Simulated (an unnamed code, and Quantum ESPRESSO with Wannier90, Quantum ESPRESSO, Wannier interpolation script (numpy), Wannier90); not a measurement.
## Do two codes agree on the Hall response of AlRu?

The same cell of AlRu goes through two programs. Which numbers are robust?

Calculated with the unnamed code, and Quantum ESPRESSO with Wannier90; PBE, plane waves, spinors with spin–orbit coupling; Wannier interpolation.

## 1. The structure

The structure is cubic, space group Pm-3m (No. 221). The conventional cell has a = 2.992 Å, b = 2.992 Å, c = 2.992 Å, α = 90.00°, β = 90.00°, γ = 90.00°. Al has 8 Ru at 2.59 Å nearest. Ru has 8 Al at 2.59 Å nearest. Farther neighbours are not listed.

Structure file:

```cif
data_structure
_symmetry_space_group_name_H-M 'P 1'
_symmetry_Int_Tables_number 1
_cell_length_a 2.9916
_cell_length_b 2.9916
_cell_length_c 2.9916
_cell_angle_alpha 90.000
_cell_angle_beta 90.000
_cell_angle_gamma 90.000
_cell_volume 26.77
loop_
_atom_site_label
_atom_site_type_symbol
_atom_site_fract_x
_atom_site_fract_y
_atom_site_fract_z
_atom_site_occupancy
Al1 Al 0.00000 0.00000 0.00000 1
Ru2 Ru 0.50000 0.50000 0.50000 1
```

The cell is taken from the Crystallography Open Database. 

## 2. Self-consistent run, the unnamed code

Without spin–orbit coupling the spin Hall conductivity of a non-magnetic crystal vanishes, so the run uses two-component states. It also sets the energy scale for the windows of the Wannier step. A path through the zone is solved too, as a test for the model.

Input file input.yaml:

```yaml
crystal:
  lattice:
    - [2.9916, 0.0, 0.0]
    - [0.0, 2.9916, 0.0]
    - [0.0, 0.0, 2.9916]
  atoms:
    - { symbol: Al, position: [0.0, 0.0, 0.0] }
    - { symbol: Ru, position: [0.5, 0.5, 0.5] }
kpoints:
  mp_grid: { grid: [7, 7, 7] }
  band_path:
    path:
      - [0.0, 0.0, 0.0]
      - [0.0, 0.5, 0.0]
      - [0.5, 0.5, 0.0]
      - [0.0, 0.0, 0.0]
      - [0.5, 0.5, 0.5]
      - [0.0, 0.5, 0.0]
    npoints: 15
scf:
  occupations: { method: fermi_dirac, width: 0.05 }
  n_extra_bands: 17
  max_iter: 120
hamiltonian:
  xc: pbe
  pseudopotentials: { kind: nc_fr }
magnetization:
  noncollinear: true
  spin_orbit: true
basis:
  ecutwfc: 910.0
output:
  write_bands: true
  eigenvalues: true
checkpoint:
  write: ck
```

Command:

```console
$ dft run input.yaml --threads 2 --pin off --max-ram 6144MiB --backend cpu --events-out ev --progress --plain --runs-dir out
```

Numbers of over 12 decimals in the logs are rounded to 6 here.

The log of the run:

```text
Warning: basis.ecutwfc = 910 eV is below the records' recommended 1142.878222 eV, and the density's cutoff is lower with it unless basis.ecutrho_ratio is high enough to keep the records' density cutoff: compare with a run at a higher cutoff
scf.n_extra_bands = 17 over 19 filled bands (N_el = 19.0): the run solves 36 bands
Engine: dft, aarch64-unknown-linux-gnu
Pseudopotentials: kind: nc_fr
[...]
k-point 0: bands = [... 15 lower, 16.3155, 16.3155, 16.3155, 16.5313, 16.5313, 22.1002, 22.1002, 22.3890, ... 13 higher]
  k-point 1: bands = [... 15 lower, 15.8803, 15.9963, 15.9963, 16.4558, 16.4558, 20.7782, 20.7782, 22.9351, ... 13 higher]
  k-point 2: bands = [... 15 lower, 15.1061, 15.2289, 15.2289, 16.5470, 16.5470, 18.9807, 18.9807, 24.6074, ... 13 higher]
  k-point 19: bands = [... 15 lower, 17.1184, 17.2055, 17.2055, 18.7714, 18.7714, 19.4181, 19.4181, 20.7412, ... 13 higher]
[key lines of the parts left out:]
SCF converged after 7 iterations
Magnetization: |M| = 0.0000 μB,  M = (+0.0000, +0.0000, +0.0000) μB
Free energy (F): -2814.770538 eV
Fermi energy:    16.227078 eV
```

Elapsed: 17 s, on 2 threads of Arm Neoverse V2, shared host; peak memory 0.43 GiB; 34 s of CPU time.

Read from the output:

```
Fermi energy : 16.23 eV
```

The run, held to time reversal, converged; its Fermi energy lies at 16.23 eV on this program's zero.

The cutoff lies under the one recommended for these potentials, to save time; total energies need not be converged at it.

## 3. Wannier functions

Hall sums need up to millions of k-points, far too many to solve directly. Wannier functions carry the Hamiltonian from a coarse mesh to any point. States in the frozen window are kept exactly on the mesh, and the wide outer window gives the s and p orbitals states to project on.

Trial orbitals: Al 3s, Al 3p, Ru 5s, Ru 5p and Ru 4d (26 spinor functions). The windows are counted from the Fermi energy of the run before: outer to 44.1 eV above it, frozen to 3.0 eV.

input.yaml, the sections that differ from step 2:

```yaml
kpoints:
  mp_grid: { grid: [7, 7, 7] }
checkpoint:
  read: ck
  post_process_only: true
output:
  wannier:
    kmesh: [5, 5, 5]
    projections:
      - { species: Al, l: s, shell: 3 }
      - { species: Al, l: p, shell: 3 }
      - { species: Ru, l: s, shell: 5 }
      - { species: Ru, l: p, shell: 5 }
      - { species: Ru, l: d, shell: 4 }
    seedname: w
    disentanglement: { window: [6.38, 60.35], frozen_window: [6.38, 19.23] }
# crystal, scf, hamiltonian, magnetization, basis: as in step 2
```

The log of the run:

```text
[...]
Ru: the file doesn't list 5p, so it is added from the neutral free atom
[...]
Crystal: 2 atoms, lattice volume = 26.774 Å³
Basis set: ecut = 910 eV, 1743 PW (Γ)
Bands: 36, of which v1, the nominal top of the filled ones, is band 19 counted from 1 (18 counted from 0)
Symmetry: 48 space group operations + 48 with time reversal
[...]
k-points: 20 of 343
[...]
--- Band table (eV; the first three rows and the last of 20) ---
  k-point 0: bands = [... 15 lower, 16.3155, 16.3155, 16.3155, 16.5313, 16.5313, 22.1002, 22.1002, 22.3890, ... 13 higher]
  k-point 1: bands = [... 15 lower, 15.8803, 15.9963, 15.9963, 16.4558, 16.4558, 20.7782, 20.7782, 22.9351, ... 13 higher]
  k-point 2: bands = [... 15 lower, 15.1061, 15.2289, 15.2289, 16.5470, 16.5470, 18.9807, 18.9807, 24.6074, ... 13 higher]
  k-point 19: bands = [... 15 lower, 17.1184, 17.2055, 17.2055, 18.7714, 18.7714, 19.4181, 19.4181, 20.7412, ... 13 higher]
[key lines of the parts left out:]
Magnetization: |M| = 0.0000 μB,  M = (+0.0000, +0.0000, +0.0000) μB
Free energy (F): -2814.770538 eV
Fermi energy:    16.227078 eV
```

Wall time 39 s (2 threads); peak memory 0.94 GiB.

The run warns that some states missed the solver's threshold; the test on the path below shows whether that reached the model.

The run wrote the overlaps, projections and energies for the next step.

## 4. Sums over the zone

Now the model is summed over the zone. Several meshes show the convergence; the finer ones use the symmetry of the state to skip equivalent points.

A script picks the subspace from the projections, lowers the spread by a short descent, and takes spin and orbital operators from the orthonormalised projections. Pairs of states closer than 0.02 eV are damped in the spin and orbital sums (the key broadening serves the optics alone). Meshes are rounded to multiples of the Wannier mesh, and the results are averaged over the point group, which imposes its zeros and equalities. The tops of the windows are set anew from the energies on the Wannier mesh. The key l_leaves_out drops the listed p shells from the orbital operator. 

Input file berry.in:

```
seed = w
model = projections
fermi_energy = 16.22708
temperature = 300
threads = 2
electrons = 11
meshes = 35 35 35  70 70 70  105 105 105
reduce_mesh = true
outer_window = 6.38 59.63
frozen_window = 6.38 19.23
subspace_iterations = 15
spread_steps = 150
start = atomic
l_leaves_out = 4  # p shells of the metals
broadening = 0.05
bands_file = bands.tsv
path = 0 0 0  0 0.5 0  0.5 0.5 0  0 0 0  0.5 0.5 0.5  0 0.5 0
check_window = 1.5
```

Command:

```console
$ python berry.py berry.in
```

The log of the run:

```text
Wannier interpolation of Berry-phase quantities

 bands 74, functions 26, k-points 125 (5 5 5), neighbours 6
 states in the outer window: 56 to 64; frozen: 12 to 14
 subspace: Omega_I = 20.6374 A^2 after 15 iterations; least singular value of the projections 6.59e-02; spread descent 47 steps; share on the trial orbitals 0.9837
 total spread 34.0593 A^2
   n      centre (A)                     spread (A^2)
   1    0.0000    0.0000    0.0000     1.2318
   2    0.0000    0.0000    0.0000     1.2318
   3    0.0000    0.0000    0.0000     1.3160
   4    0.0000    0.0000    0.0000     1.3160
   5    0.0000    0.0000    0.0000     1.3160
   6    0.0000    0.0000    0.0000     1.3160
[...]
sums are averaged over 96 operations of the point group (48 with time reversal)
 Fermi level of the model for 11 electrons at 300 K: 16.2135 eV (-14 meV from the typed one)

 bands on the path within 1.5 eV of the Fermi level: miss against the run's own, r.m.s. 14.6 meV, largest 65 meV (726 levels)
 model ready after 13 s

 anomalous Hall conductivity at the Fermi level (S/cm)
   mesh            T = 0: yz          zx          xy    |  T: yz          zx          xy       seconds   points summed
   35   35   35          0.0         0.0         0.0  |         0.0         0.0         0.0      28.7     42875
   70   70   70          0.0         0.0         0.0  |         0.0         0.0         0.0      10.1     15000
  105  105  105          0.0         0.0         0.0  |         0.0         0.0         0.0      23.7     35750
 mesh 35 35 35: spin Hall z:xy x:yz y:zx      86.2      86.2      86.2; orbital     835.7     835.7     835.7; Nernst   0.000   0.000   0.000
 mesh 70 70 70: spin Hall z:xy x:yz y:zx      86.4      86.4      86.4; orbital     825.1     825.1     825.1; Nernst   0.000   0.000   0.000
 mesh 105 105 105: spin Hall z:xy x:yz y:zx      85.7      85.7      85.7; orbital     826.5     826.5     826.5; Nernst   0.000   0.000   0.000
 largest part removed by the averaging on the shifted mesh 35 35 35 (noise of model and mesh): ahc 0, shc 8, ohc 56

 at the Fermi level, T = 300 K: states below 11.001, density of states 1.610 /eV a cell
[...]
plasma energies xx yy zz (eV):    7.764    7.764    7.764
[...]
spin Hall conductivity ((hbar/e) S/cm); rows current, columns field
   x         0.0        0.0        0.0
             0.0        0.0       85.7
             0.0      -85.7        0.0
   y         0.0        0.0      -85.7
             0.0        0.0        0.0
            85.7        0.0        0.0
   z         0.0       85.7        0.0
           -85.7        0.0        0.0
             0.0        0.0        0.0
 orbital (atom-centred) Hall conductivity ((hbar/e) S/cm); rows current, columns field
   x         0.0        0.0        0.0
             0.0        0.0      826.5
             0.0     -826.5        0.0
   y         0.0        0.0     -826.5
             0.0        0.0        0.0
           826.5        0.0        0.0
   z         0.0      826.5        0.0
          -826.5        0.0        0.0
             0.0        0.0        0.0
[...]
done after 75 s
```

Wall time 76 s (2 threads); peak memory 0.37 GiB; 2.4 min of CPU time.

The model follows the run's bands within 1.5 eV of the Fermi energy to 15 meV r.m.s. and 65 meV at worst, inside the 50 and 400 meV that were set as limits.

On the meshes from coarse to fine the spin Hall component z:xy at 300 K reads 86, 86 and 86 (hbar/e) S/cm. The last step changes it by under 1 %, so at the Fermi energy the sum has settled for this model.

T = 300 K, mesh [105, 105, 105]. Table of spin Hall conductivity, z:xy = x:yz = y:zx by shift of the Fermi energy, zero at the neutral filling:

shift of the Fermi energy (eV), spin Hall conductivity, z:xy = x:yz = y:zx ((hbar/e) S/cm) and a bar from the least value:
```
    -1.50       -852 ####
    -1.40       -969 #
    -1.35       -997 
    -1.25       -870 ###
    -1.20       -749 #######
    -1.10       -541 ############
    -1.00       -345 ##################
    -0.95       -281 ###################
    -0.85       -206 #####################
    -0.75       -183 ######################
    -0.70       -181 ######################
    -0.60       -160 #######################
    -0.55       -109 ########################
    -0.45         42 ############################
    -0.35        107 ##############################
    -0.30        113 ##############################
    -0.20        111 ##############################
    -0.10        100 ##############################
    -0.05         92 #############################
     0.00         86 #############################
     0.05         83 #############################
     0.10         81 #############################
     0.20         49 ############################
     0.30         23 ############################
     0.35         17 ###########################
     0.45          9 ###########################
     0.55          3 ###########################
     0.60          0 ###########################
     0.70         -5 ###########################
     0.75         -6 ###########################
     0.85         -9 ###########################
     0.95        -10 ###########################
     1.00        -10 ###########################
     1.10         -8 ###########################
     1.20         -3 ###########################
     1.25          0 ###########################
     1.35         12 ###########################
     1.40         19 ###########################
     1.50         49 ############################
```

## 5. SCF on spinors, Quantum ESPRESSO

The second program starts from the same cell.

Input file scf.in:

```
&control
  calculation = 'scf', prefix = 'w', outdir = './tmp', pseudo_dir = './pseudo'
/
&system
  ibrav = 0, nat = 2, ntyp = 2
  ecutwfc = 71
  occupations = 'smearing', smearing = 'fd', degauss = 0.003675
  nbnd = 37
  noncolin = .true., lspinorb = .true.
/
&electrons
  conv_thr = 1e-09, mixing_beta = 0.4, mixing_mode = 'plain', electron_maxstep = 100
/
CELL_PARAMETERS angstrom
 2.99160000 0.00000000 0.00000000
 0.00000000 2.99160000 0.00000000
 0.00000000 0.00000000 2.99160000
ATOMIC_SPECIES
 Al 1.0 Al.upf
 Ru 1.0 Ru.upf
ATOMIC_POSITIONS crystal
 Al 0.00000000 0.00000000 0.00000000
 Ru 0.50000000 0.50000000 0.50000000
K_POINTS automatic
 7 7 7 0 0 0
```

Command:

```console
$ OMP_NUM_THREADS=1 mpirun -n 2 pw.x -nk 2 -in scf.in > scf.out
```

The log of the run:

```text
[excerpt: banner, timings and solver notes left out]
Program PWSCF v.7.5 starts
     bravais-lattice index     =            0
     lattice parameter (alat)  =       5.6533  a.u.
     unit-cell volume          =     180.6788 (a.u.)^3
     number of atoms/cell      =            2
     number of atomic types    =            2
     number of electrons       =        19.00
     number of Kohn-Sham states=           37
[...]
Called by electrons:
     Called by c_bands:
     Called by *egterg:
     Called by h_psi:
     General routines
     Parallel routines
=------------------------------------------------------------------------------=
   JOB DONE.
=------------------------------------------------------------------------------=
=------------------------------------------------------------------------------=
   JOB DONE.
=------------------------------------------------------------------------------=
[key lines of the parts left out:]
!    total energy              =    -206.88325161 Ry
the Fermi energy is    16.2278 ev
convergence has been achieved in   8 iterations
```

Numbers from this step:

- Fermi energy: 16.23 eV

The run, held to time reversal, converged; its Fermi energy lies at 16.23 eV on this program's zero.

## 6. Non-self-consistent run

This interface needs every point of a uniform mesh, without symmetry, and many empty states for the outer window.

Input file nscf.in:

```
&control
  calculation = 'nscf', prefix = 'w', outdir = './tmp', pseudo_dir = './pseudo', verbosity = 'low'
/
&system
  ibrav = 0, nat = 2, ntyp = 2
  ecutwfc = 71
  occupations = 'smearing', smearing = 'fd', degauss = 0.003675
  nbnd = 62
  noncolin = .true., lspinorb = .true.
  nosym = .true., noinv = .true.
/
&electrons
  conv_thr = 1e-09, mixing_beta = 0.4, mixing_mode = 'plain', electron_maxstep = 100, diago_full_acc = .true.
/
CELL_PARAMETERS angstrom
 2.99160000 0.00000000 0.00000000
 0.00000000 2.99160000 0.00000000
 0.00000000 0.00000000 2.99160000
ATOMIC_SPECIES
 Al 1.0 Al.upf
 Ru 1.0 Ru.upf
ATOMIC_POSITIONS crystal
 Al 0.00000000 0.00000000 0.00000000
 Ru 0.50000000 0.50000000 0.50000000
K_POINTS crystal
125
 0.0000000000 0.0000000000 0.0000000000 0.00800000
 0.0000000000 0.0000000000 0.2000000000 0.00800000
 0.0000000000 0.0000000000 0.4000000000 0.00800000
 ... (the rest of the uniform mesh)
```

Command:

```console
$ OMP_NUM_THREADS=1 mpirun -n 2 pw.x -nk 2 -in nscf.in > nscf.out
```

The log of the run:

```text
[excerpt: banner, timings and solver notes left out]
[banner, memory and clock lines left out]
     bravais-lattice index     =            0
     lattice parameter (alat)  =       5.6533  a.u.
     unit-cell volume          =     180.6788 (a.u.)^3
     number of atoms/cell      =            2
     number of atomic types    =            2
     number of electrons       =        19.00
     number of Kohn-Sham states=           62
     kinetic-energy cutoff     =      71.0000  Ry
     charge density cutoff     =     284.0000  Ry
[...]
Dense  grid:    14531 G-vectors     FFT dimensions: (  32,  32,  32)
     The potential is recalculated from file :
     ./tmp/w.save/charge-density
     Starting wfcs are   28 randomized atomic wfcs +   34 random wfcs
     Band Structure Calculation
     End of band structure calculation
     Number of k-points >= 100: set verbosity='high' to print the bands.
     the Fermi energy is    16.3419 ev
     (compare with:    16.2278 eV, computed in scf)
     XML data file, pseudopotentials, collected wavefunctions
```

## 7. The interface to Wannier90

Overlaps between neighbouring points give spreads and the position operator; the spin matrices serve the spin current.

Input file pw2wan.in:

```
&inputpp
  outdir = './tmp', prefix = 'w', seedname = 'w'
  write_mmn = .true., write_amn = .true., write_spn = .true., spn_formatted = .true.
/
```

Command:

```console
$ OMP_NUM_THREADS=1 mpirun -n 2 pw2wannier90.x -in pw2wan.in > pw2wannier90.out
```

The log of the run:

```text
[excerpt: banner, timings and solver notes left out]
[banner, memory and clock lines left out]
     Reading nscf_save data
     ./tmp/w.save/
     IMPORTANT: XC functional enforced from input :
     Exchange-correlation= PBE
                           (   1   4   3   4   0   0   0)
     Any further DFT definition will be discarded
     Please, verify this is what you really want
     Reading collected, re-writing distributed wavefunctions
      Spin CASE ( non-collinear )
  Wannier mode is: standalone
  -----------------
  *** Reading nnkp
  -----------------
[...]
0.000000    0.000000    0.000000  1  1  1    1.000000
[... cut ...]
  *** Compute  A projections
  Number of local k points =      125
  AMN calculated
  ---------------
  *** Compute  M
  ---------------
  Number of local k points =      125
  MMN calculated
  ------------------
  *** Compute  Spin
  ------------------
  Number of local k points =      125
  SPIN calculated
  *** Orbital terms are not computed
  *** SHC terms are not computed
  ----------------
  *** Write bands
  ----------------
  *** Plot info is not printed
  *** Parity info is not printed
  ------------
  *** Stop pp
  ------------
     Internal routines:
     Internal routines:
```

## 8. Wannier90

Wannier90 first disentangles the subspace, then fixes the gauge.

Input file w.win:

```
num_wann = 26
num_bands = 54
exclude_bands = 1-8
dis_win_max = 52.15
dis_froz_max = 19.23
dis_num_iter = 200
dis_conv_tol = 1e-7
dis_mix_ratio = 0.8
num_iter = 200
conv_tol = 1e-6
conv_window = 4
num_print_cycles = 50
guiding_centres = true
spinors = true
spn_formatted = true
write_u_matrices = true
begin projections
f=0.000000,0.000000,0.000000:s;p
f=0.500000,0.500000,0.500000:s;p;d
end projections
begin unit_cell_cart
ang
 2.99160000 0.00000000 0.00000000
 0.00000000 2.99160000 0.00000000
 0.00000000 0.00000000 2.99160000
end unit_cell_cart
begin atoms_frac
Al 0.00000000 0.00000000 0.00000000
Ru 0.50000000 0.50000000 0.50000000
end atoms_frac
mp_grid = 5 5 5
begin kpoints
 0.0000000000 0.0000000000 0.0000000000
 0.0000000000 0.0000000000 0.2000000000
 0.0000000000 0.0000000000 0.4000000000
 ... (the rest of the uniform mesh)
end kpoints
```

Command:

```console
$ OMP_NUM_THREADS=1 mpirun -n 2 wannier90.x w > wannier90.out
```

The log of the run:

```text
[excerpt: banners, tables of k-points and intermediate centres left out]
                                    SYSTEM
                                    ------
                              Lattice Vectors (Ang)
                    a_1     2.991600   0.000000   0.000000
                    a_2     0.000000   2.991600   0.000000
                    a_3     0.000000   0.000000   2.991600
                   Unit Cell Volume:      26.77383  (Ang^3)
                        Reciprocal-Space Vectors (Ang^-1)
                    b_1     2.100276   0.000000   0.000000
[...]
 All done: wannier90 exiting
```

Read from the output:

| Property | Result |
| --- | --- |
| gauge-invariant spread | 23.06 Å² |
| diagonal spread | 0.01225 Å² |
| off-diagonal spread | 6.776 Å² |
| total spread | 29.84 Å² |

Interpolated by postw90 (geninterp) along a path through the zone, the model misses the run's bands near the Fermi energy by 9.3 meV r.m.s. (44 meV at most).

(Continued in part 2 of 2.)

[Logs and program files are shortened in this print: banners, set-up blocks, solver, clock and traceback lines can be left out without a mark of their own.]

[Logs are printed without paths, hosts, clocks, repeated set-up lines and the standing remarks that a program may print on its own settings, such as how far it seeks lower states.]

[Hosts, paths, dates, database ids (printed as entryN), source tags and the programs' standing remarks are cut or masked in the printed files.]

[Where a cell is said to come from a database of computed structures, the database is the Materials Project.]

[Lattice constants of own cells that a recipe calls measured were typed without a cited source.]
